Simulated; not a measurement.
# GaN (F-43m) under biaxial strain in the (001) plane, part 2 of 3

Wanted: the shifts of the zone-centre modes of GaN (F-43m) with strain.

DFT PBE, scalar-relativistic, plane waves, PAW; PAW set soft_1.

So far. Step 3 (Tight relaxation): The forces vanish by symmetry and the pressure is 0.006 GPa, within the tolerances set. The cell now holds 11.77 Å³/atom.

## (4) Modes at rest

The modes at rest are the reference of the series, and the response to a field gives the dielectric tensor and the Born charges.

File input.yaml:

```yaml
crystal:
  lattice:
    - [0.0, 2.27441411, 2.27441411]
    - [2.27441411, 0.0, 2.27441411]
    - [2.27441411, 2.27441411, 0.0]
  atoms:
    - { symbol: "N", position: [0.25, 0.25, 0.25] }
    - { symbol: Ga, position: [0.0, 0.0, 0.0] }
kpoints:
  mp_grid: { grid: [16, 16, 16] }
hamiltonian:
  xc: pbe
  pseudopotentials: { kind: paw, paw: { folder: soft_1 } }
scf:
  occupations: { method: fixed }
output:
  eigenvalues: true
phonons:
  method: dfpt
  dielectric: true
  rigid_motions: translations
```

Launch:

```console
dft run input.yaml --threads 4 --pin off --max-ram 10240MiB --backend cpu --events-out ev --progress --plain --runs-dir out
```

Numbers of over 12 decimals in the logs are rounded to 6 here.

Log:

```text
[...]
Crystal: 2 atoms, lattice volume = 23.531 Å³
Basis set: ecut = 420 eV, 459 PW (Γ), exchange–correlation on 48×48×48 points (8 copies of the dense FFT grid, shifted against one another)
Bands: 13, of which v1, the nominal top of the filled ones, is band 9 counted from 1 (8 counted from 0)
Symmetry: 24 space group operations
k-points: 621 of 4096 (irreducible under 4 space group operations, time reversal used)
[...]
SCF iter   1: F=—  HF=-4168.554879 eV  |F-HF|=—  |Δ(HF+E_count)|=         —  Δρ=1.08e-1  dr2=2.40e0  ethr=3.10e-3  ⟨swp⟩=4.0  Hψ=35721  notcnv=0  defer=1070
[...]
SCF iter   9: F=-4167.913027 eV  HF=-4167.913027 eV  |F-HF|=2.73e-12  |Δ(HF+E_count)|=  2.09e-11  Δρ=6.00e-8  dr2=7.09e-13  ethr=1.00e-12  ⟨swp⟩=5.8  Hψ=39931  notcnv=0
SCF 1 converged in 9 iterations: F = -4167.913027 eV  dr2 = 7.09e-13
[...]
DFPT response loops at Γ: preconditioner auto → none (the input reference at scf.mixing.eps_inf says where Resta's filter doesn't serve); β = 0.50; Broyden in place of MSR1
── the response to a field inside a basis, on 16×16×16 k-points: an SCF that follows is theirs, and a resumed run solves both again ──
Bands: 10, of which v1, the nominal top of the filled ones, is band 9 counted from 1 (8 counted from 0)
k-points: 408 of 4096 (irreducible under 6 space group operations, time reversal used)
[...]
Eigensolver: Dense (408 Hₖ)
SCF iter   1: F=—  HF=-4167.914080 eV  |F-HF|=—  |Δ(HF+E_count)|=         —  Δρ=4.19e-4  dr2=1.15e-5  ethr=1.00e-1
[...]
SCF iter   4: F=-4167.914084 eV  HF=-4167.914084 eV  |F-HF|=4.18e-8  |Δ(HF+E_count)|=   1.36e-6  Δρ=1.97e-5  dr2=6.78e-8  ethr=1.15e-8
SCF 1 converged in 4 iterations: F = -4167.914084 eV  dr2 = 6.78e-8
[...]
SCF converged after 9 iterations
Free energy (F): -4167.913027 eV
[...]
Internal energy: -4167.913027 eV  (E = F + TS)
E sigma→0 (E₀):  -4167.913027 eV
Fermi energy:    9.223664 eV
[...]
--- Band table (eV; the first three rows and the last of 621) ---
  k-point 0: bands = [... 5 lower, -3.9484, 9.2237, 9.2237, 9.2237, 10.7650, 19.3677, 19.3677, 19.3677]
  k-point 1: bands = [... 5 lower, -3.9490, 8.6884, 9.1823, 9.1823, 11.2101, 19.1483, 19.4340, 19.4340]
  k-point 2: bands = [... 5 lower, -3.9498, 7.6900, 9.0676, 9.0676, 11.9376, 18.6594, 19.5969, 19.5969]
  k-point 620: bands = [... 5 lower, -1.9924, 3.6336, 5.6539, 5.7229, 15.3887, 17.3337, 19.2756, 20.2192]
--- Phonons (Γ-DFPT): 2 representative perturbations + reference, on 621 of 4096 k-points (Σ response iterations 6) ---
  k mesh reduced under 4 symmetry operations, with k and −k counted as one. Each operation leaves every solved perturbation unchanged. A smaller set is not considered because the run solves the response to a homogeneous field
  ASR residual: 2.822e-5 → 0.000e0 eV/Å²; symmetrization residual: 7.146e-7 eV/Å²
  ASR residual per site (eV/Å²): 1.30e-5 2.82e-5
  Γ frequencies (cm⁻¹): 0.00 0.00 0.00 515.99 515.99 515.99
  ε∞ (high-frequency dielectric tensor):
        6.144630    -0.000000     0.000000
       -0.000000     6.144630     0.000000
        0.000000     0.000000     6.144630
  ε⁰ (static dielectric tensor: ions relaxed, cell fixed):
       10.999777    -0.000000    -0.000000
       -0.000000    10.999777    -0.000000
       -0.000000    -0.000000    10.999777
  ε⁰ − ε∞ (ionic part):
        4.855147    -0.000000    -0.000000
       -0.000000     4.855147    -0.000000
       -0.000000    -0.000000     4.855147
  softest optical mode at Γ: 515.99 cm⁻¹; the repairs (sum rule, projections) moved no ω² at Γ by more than (0.58 cm⁻¹)²
  Born effective charges Z* (e; rows j = field, columns β = displacement):
    site 0:
        -2.68518    0.00000    0.00000
         0.00000   -2.68518   -0.00000
         0.00000   -0.00000   -2.68518
    site 1:
         2.68518   -0.00000   -0.00000
        -0.00000    2.68518    0.00000
        -0.00000    0.00000    2.68518
  Z* charge neutrality: 4.913e-5 e pre-enforcement
  solved inside a basis spanned on kpoints, on 16×16×16 k-points, its susceptibility summed on 20×20×20: ε∞ is read to err by 1.6e-2, Z* by 1.3e-2 e (field_mesh: kpoints solves on kpoints); Z* is corrected for what the basis lacks
  optical modes at Γ without the LO–TO term, one row a degenerate level:
      ω (cm⁻¹)  modes    IR ((D/Å)²/amu)
        515.99      3            42.7850
  optical modes at Γ + LO–TO along q̂ = [1.0000, 0.0000, 0.0000]:
      ω (cm⁻¹)  modes    IR ((D/Å)²/amu)
        515.99      2            28.5233
        690.38      1            14.2617
  optical modes at Γ + LO–TO along q̂ = [0.0000, 1.0000, 0.0000]:
      ω (cm⁻¹)  modes    IR ((D/Å)²/amu)
        515.99      2            28.5233
        690.38      1            14.2617
  optical modes at Γ + LO–TO along q̂ = [0.0000, 0.0000, 1.0000]:
      ω (cm⁻¹)  modes    IR ((D/Å)²/amu)
        515.99      2            28.5233
        690.38      1            14.2617
```

Run time: 37 s. Hardware: 4 threads of Arm Neoverse V2, shared host; peak memory 1.1 GiB.

In the SCF lines HF is the Harris–Foulkes energy and dr2 the Hartree energy of the density residual, in eV; the loop may stop once dr2 is under the threshold and the program's other checks hold. Hψ counts applications of the Hamiltonian.

This step gave:

```
sum-rule residual before enforcement                    : 2.82e-5 eV/Å²
miss of the charge sum rule                             : 4.91e-5 e
estimated error of the dielectric tensor                : 0.01615
estimated error of the Born charges                     : 0.01347 e
point group                                             : -43m
highest optical mode at the zone centre (no LO-TO term) : 516.0 cm⁻¹
lowest optical zone-centre mode                         : 516.0 cm⁻¹
mean high-frequency dielectric constant                 : 6.145
largest Born charge (third of the trace)                : -2.685 e
mean static dielectric constant                         : 11.00
top of the zone-centre spectrum with the field          : 690.4 cm⁻¹
```

Without the LO-TO term. Patterns of degenerate modes are one choice out of their space. The modes at Γ (shares of kinetic energy by element, %):

```
mode  frequency (cm⁻¹)  symmetry  N %  Ga %
   1               0.0  acoustic   17    83
   2               0.0  acoustic   17    83
   3               0.0  acoustic   17    83
   4             516.0        T2   83    17
   5             516.0        T2   83    17
   6             516.0        T2   83    17
```

Displacements in mode 6 (516.0 cm⁻¹), the largest set to 1:
```
N1   0.00  1.00  0.00
Ga2  0.00 -0.20  0.00
```

Optical modes at the zone centre, without and with the macroscopic field of the longitudinal modes; each column is sorted by frequency, so a row need not hold one and the same mode. Modes with and without the field, by row:

```
rank among optical modes  no field (cm⁻¹)  q along (1, 0, 0) (cm⁻¹)
                       1              516                       516
                       2              516                       516
                       3              516                     690.4
```

Born charge (rows field, columns displacement) (e), principal values of the symmetric part by kind of site:

```
atom  atoms with these values    low  middle   high   mean
  N1                        1  -2.69   -2.69  -2.69  -2.69
 Ga2                        1   2.69    2.69   2.69   2.69
```

In full for N1:

```
-2.69  0.00  0.00
 0.00 -2.69  0.00
 0.00  0.00 -2.69
```

High-frequency dielectric tensor:

```
6.14 0.00 0.00
0.00 6.14 0.00
0.00 0.00 6.14
```

Static dielectric tensor (ions relaxed, fixed cell):

```
11.00  0.00  0.00
 0.00 11.00  0.00
 0.00  0.00 11.00
```

Transverse modes. Lines of the infrared spectrum (strongest = 100):

```
position (cm⁻¹)  label  relative intensity
            516     T2                 100
```

Before it was imposed, the acoustic sum rule was missed by 2.8e-5 eV/Å² and the charge sum rule by 4.9e-5 e. Small misses are needed for a sound result but don't prove that mesh and cutoff are converged. The lowest optical mode is real, 516 cm⁻¹.

## (5) Relaxation of a member: biaxial strain of +4 % in the (001) plane

The cell takes a biaxial strain of +4 % in the (001) plane. The strained lengths are held, while the rest of the cell and the atoms relax.

input.yaml, the sections that differ from step 4:

```yaml
crystal:
  lattice:
    - [0.0, 2.3653906744, 2.2012128536]
    - [2.3653906744, 0.0, 2.2012128536]
    - [2.3653906744, 2.3653906744, 0.0]
  atoms:
    - { symbol: "N", position: [0.25, 0.25, 0.25] }
    - { symbol: Ga, position: [0.0, 0.0, 0.0] }
  conventional_axes: [[-1, 1, 1], [1, -1, 1], [1, 1, -1]]
output:
  forces: true
  stress: true
  eigenvalues: true
relax:
  adjacent_minimum: "off"
  f_tol: 0.001
  max_steps: 60
  cell: { stress_tol: 0.01, fix: [a, b, gamma] }
# kpoints, hamiltonian, scf: as in step 4
# phonons: removed
```

Log:

```text
[...]
Crystal: 2 atoms, lattice volume = 24.632 Å³
Basis set: ecut = 420 eV, 499 PW (Γ), exchange–correlation on 48×48×48 points (8 copies of the dense FFT grid, shifted against one another)
Bands: 13, of which v1, the nominal top of the filled ones, is band 9 counted from 1 (8 counted from 0)
Symmetry: 8 space group operations
[...]
k-points: 349 of 4096 (time reversal used)
[...]
k-point 348: bands = [... 5 lower, -2.4809, 3.4463, 5.8656, 5.8656, 11.8141, 14.1700, 20.7192, 21.7622]
--- Relaxed structure (4 steps of the walk, 4 accepted, 2 SCFs on fresh bases) ---
[...]
cell:  # Å, volume = 24.3451 Å³
    - [0, 2.3653906744, 2.175583]
    - [2.3653906744, 0, 2.175583]
    - [2.3653906744, 2.3653906744, 0]
  atoms:
    - { symbol: N, position: [0.25, 0.25, 0.25] }
    - { symbol: Ga, position: [0, 0, 0] }
[key lines of the parts left out:]
SCF converged after 5 iterations
Free energy (F): -4167.859825 eV
Fermi energy:    8.947304 eV
P = ⅓ Tr σ = -5.7982 GPa (-57.982 kbar)
```

The job ended after 14 s (4 threads; peak memory 0.46 GiB; 53 s of CPU time).

Step by step:

```
step  energy less that of the first step (eV)  largest force component (eV/Å)  pressure (GPa)  volume (Å³)
   1                                   0.0000                          0.0000           -7.36        24.63
   2                                  -0.0020                          0.0000           -6.38        24.45
   3                                  -0.0024                          0.0000           -5.80        24.35
  4*                                  -0.0020                          0.0000           -5.83        24.35
   5                                  -0.0020                          0.0000           -5.80        24.35
  6*                                  -0.0020                          0.0000           -5.80        24.35
```

Relaxation steps marked * repeat the geometry before them on a plane-wave basis chosen anew for their cell, so energy and pressure can jump there.

Forces are held to the 8 operations that the run works with; a distortion that breaks them can't arise in this run.

```
conventional cell, symmetrised  before  after  change
                         a (Å)   3.345  3.345  +0.0 %
                         b (Å)   3.345  3.345  +0.0 %
                         c (Å)   4.402  4.351  -1.2 %
              volume (Å³/atom)   12.32  12.17  -1.2 %
```

Final coordinates:

```
N Ga
1.0
     0.00000    2.36539    2.17558
     2.36539    0.00000    2.17558
     2.36539    2.36539    0.00000
N Ga
1 1
Direct
  0.25000 0.25000 0.25000
  0.00000 0.00000 0.00000
```

Numbers from this step:

```yaml
pressure: -5.798 GPa
gap_on_the_k_mesh: 1.087 eV
volume_per_atom: 12.17 Å³
```

The forces vanish by symmetry.

## (6) Zone-centre modes of the member: biaxial strain of +4 % in the (001) plane

The zone-centre modes follow for biaxial strain of +4 % in the (001) plane, with the response to a field.

input.yaml, the sections that differ from step 5:

```yaml
crystal:
  lattice:
    - [0.0, 2.3653906744, 2.1755829889]
    - [2.3653906744, 0.0, 2.1755829889]
    - [2.3653906744, 2.3653906744, 0.0]
  atoms:
    - { symbol: "N", position: [0.25, 0.25, 0.25] }
    - { symbol: Ga, position: [0.0, 0.0, 0.0] }
output:
  eigenvalues: true
phonons:
  method: dfpt
  dielectric: true
  rigid_motions: translations
# kpoints, hamiltonian, scf: as in step 5
# relax: removed
```

Log:

```text
[...]
Crystal: 2 atoms, lattice volume = 24.345 Å³
Basis set: ecut = 420 eV, 483 PW (Γ), exchange–correlation on 48×48×48 points (8 copies of the dense FFT grid, shifted against one another)
Bands: 13, of which v1, the nominal top of the filled ones, is band 9 counted from 1 (8 counted from 0)
Symmetry: 8 space group operations
k-points: 2052 of 4096 (irreducible under 1 space group operation, time reversal used)
[...]
SCF iter   1: F=—  HF=-4168.454597 eV  |F-HF|=—  |Δ(HF+E_count)|=         —  Δρ=1.04e-1  dr2=2.26e0  ethr=3.10e-3  ⟨swp⟩=4.0  Hψ=118118  notcnv=0  defer=3540
[...]
SCF iter   9: F=-4167.859825 eV  HF=-4167.859825 eV  |F-HF|=9.09e-13  |Δ(HF+E_count)|=  3.09e-11  Δρ=6.03e-8  dr2=5.60e-13  ethr=1.00e-12  ⟨swp⟩=5.3  Hψ=112157  notcnv=0
SCF 1 converged in 9 iterations: F = -4167.859825 eV  dr2 = 5.60e-13
[...]
NSCF: frozen V_eff on 3 k-points
[...]
Bands: 10, of which v1, the nominal top of the filled ones, is band 9 counted from 1 (8 counted from 0)
k-points: 1539
[...]
Eigensolver: Dense (1539 Hₖ)
SCF iter   1: F=—  HF=-4167.861000 eV  |F-HF|=—  |Δ(HF+E_count)|=         —  Δρ=4.00e-4  dr2=1.13e-5  ethr=1.00e-1
[...]
SCF iter   4: F=-4167.861003 eV  HF=-4167.861004 eV  |F-HF|=5.17e-8  |Δ(HF+E_count)|=   1.34e-6  Δρ=2.04e-5  dr2=7.88e-8  ethr=1.17e-8
SCF 1 converged in 4 iterations: F = -4167.861003 eV  dr2 = 7.88e-8
[...]
WARN: field response: ε∞ stands inside a basis, on 18×18×18 points; the force constants stand on the 16×16×16 k-mesh, whose period is 13.31 times the interband length at k = (0.0000, 0.0000, 0.0000), direct gap 1.087 eV, under 14: take them and everything formed from them as unconverged, and compare with a denser kpoints.mp_grid
SCF converged after 9 iterations
Free energy (F): -4167.859825 eV
[...]
Internal energy: -4167.859825 eV  (E = F + TS)
E sigma→0 (E₀):  -4167.859825 eV
Fermi energy:    8.947304 eV
[...]
--- Band table (eV; the first three rows and the last of 2052) ---
  k-point 0: bands = [... 5 lower, -4.4670, 8.6241, 8.6241, 8.9473, 10.0345, 18.5489, 18.7883, 18.7883]
  k-point 1: bands = [... 5 lower, -4.4667, 8.1478, 8.5775, 8.8277, 10.5155, 18.3680, 18.8139, 18.8280]
  k-point 2: bands = [... 5 lower, -4.4653, 7.1780, 8.4486, 8.7207, 11.2523, 17.8591, 18.9057, 19.0165]
  k-point 2051: bands = [... 5 lower, -3.1848, 2.1100, 7.5687, 8.1125, 12.8145, 17.1667, 18.2273, 19.5250]
[...]
k mesh reduced under 1 symmetry operation, with k and −k counted as one. Each operation leaves every solved perturbation unchanged. A smaller set is not considered because the run solves the response to a homogeneous field
  ASR residual: 3.583e-5 → 0.000e0 eV/Å²; symmetrization residual: 2.905e-6 eV/Å²
  ASR residual per site (eV/Å²): 2.65e-6 3.58e-5
  Γ frequencies (cm⁻¹): 0.00 0.00 0.00 475.02 490.23 490.23
  ε∞ (high-frequency dielectric tensor):
        6.532732     0.000000    -0.000000
        0.000000     6.532732     0.000000
       -0.000000     0.000000     6.485515
  ε⁰ (static dielectric tensor: ions relaxed, cell fixed):
       12.091388    -0.000000    -0.000000
       -0.000000    12.091388     0.000000
       -0.000000     0.000000    11.696411
  ε⁰ − ε∞ (ionic part):
        5.558656    -0.000000     0.000000
       -0.000000     5.558656    -0.000000
        0.000000    -0.000000     5.210897
[...]
Born effective charges Z* (e; rows j = field, columns β = displacement):
    site 0:
        -2.77650    0.00000    0.00000
         0.00000   -2.77650   -0.00000
        -0.00000   -0.00000   -2.60486
    site 1:
         2.77650    0.00000   -0.00000
        -0.00000    2.77650    0.00000
         0.00000    0.00000    2.60486
  Z* charge neutrality: 1.900e-5 e pre-enforcement
  solved inside a basis spanned on kpoints, on 18×18×18 k-points transformed towards the longest dipole: ε∞ is read to err by 1.7e-2, Z* by 1.4e-2 e (field_mesh: kpoints solves on kpoints); Z* is corrected for what the basis lacks
  optical modes at Γ without the LO–TO term, one row a degenerate level:
      ω (cm⁻¹)  modes    IR ((D/Å)²/amu)
        475.02      1            13.4212
        490.23      2            30.4963
  optical modes at Γ + LO–TO along q̂ = [1.0000, 0.0000, 0.0000]:
      ω (cm⁻¹)  modes    IR ((D/Å)²/amu)
        475.02      1            13.4212
        490.23      1            15.2482
        666.94      1            15.2482
  optical modes at Γ + LO–TO along q̂ = [0.0000, 1.0000, 0.0000]:
      ω (cm⁻¹)  modes    IR ((D/Å)²/amu)
        475.02      1            13.4212
        490.23      1            15.2482
        666.94      1            15.2482
  optical modes at Γ + LO–TO along q̂ = [0.0000, 0.0000, 1.0000]:
      ω (cm⁻¹)  modes    IR ((D/Å)²/amu)
        490.23      2            30.4963
        637.92      1            13.4212
```

It took 2.3 min on 4 threads; peak memory 3.1 GiB.

Numbers from this step:

* sum-rule residual before enforcement: 3.58e-5 eV/Å²
* miss of the charge sum rule: 1.90e-5 e
* estimated error of the dielectric tensor: 0.01726
* estimated error of the Born charges: 0.01351 e
* point group: -42m
* highest optical mode at the zone centre (no LO-TO term): 490.2 cm⁻¹
* lowest optical zone-centre mode: 475.0 cm⁻¹
* mean high-frequency dielectric constant: 6.517
* largest Born charge (third of the trace): -2.719 e
* mean static dielectric constant: 11.96
* top of the zone-centre spectrum with the field: 666.9 cm⁻¹

Without the LO-TO term. Patterns of degenerate modes are one choice out of their space. Modes at Γ, with each element's share of the kinetic energy:

```
mode  frequency (cm⁻¹)  symmetry  N %  Ga %
   1               0.0  acoustic   17    83
   2               0.0  acoustic   17    83
   3               0.0  acoustic   17    83
   4             475.0        B2   83    17
   5             490.2         E   83    17
   6             490.2         E   83    17
```

Transverse modes. Infrared lines, with heights relative to the strongest:

```
position (cm⁻¹)  label  relative intensity
            475     B2                  44
            490      E                 100
```

Without the LO-TO term the lowest optical mode is real, 475 cm⁻¹, and the highest lies at 490.2 cm⁻¹.

The log warns of the k mesh: “the force constants stand on the 16×16×16 k-mesh, whose period is 13.31 times the interband length at k = (0.0000, 0.0000, 0.0000), direct gap 1.087 eV, under 14: take them and everything formed from them as unconverged”. So the frequencies of this run count as unconverged too.

(Continued in part 3 of 3.)

[Logs are printed without paths, hosts, clocks, repeated set-up lines and the standing remarks that a program may print on its own settings, such as how far it seeks lower states.]

[Hosts, paths, dates, database ids (printed as entryN), source tags and the programs' standing remarks are cut or masked in the printed files.]
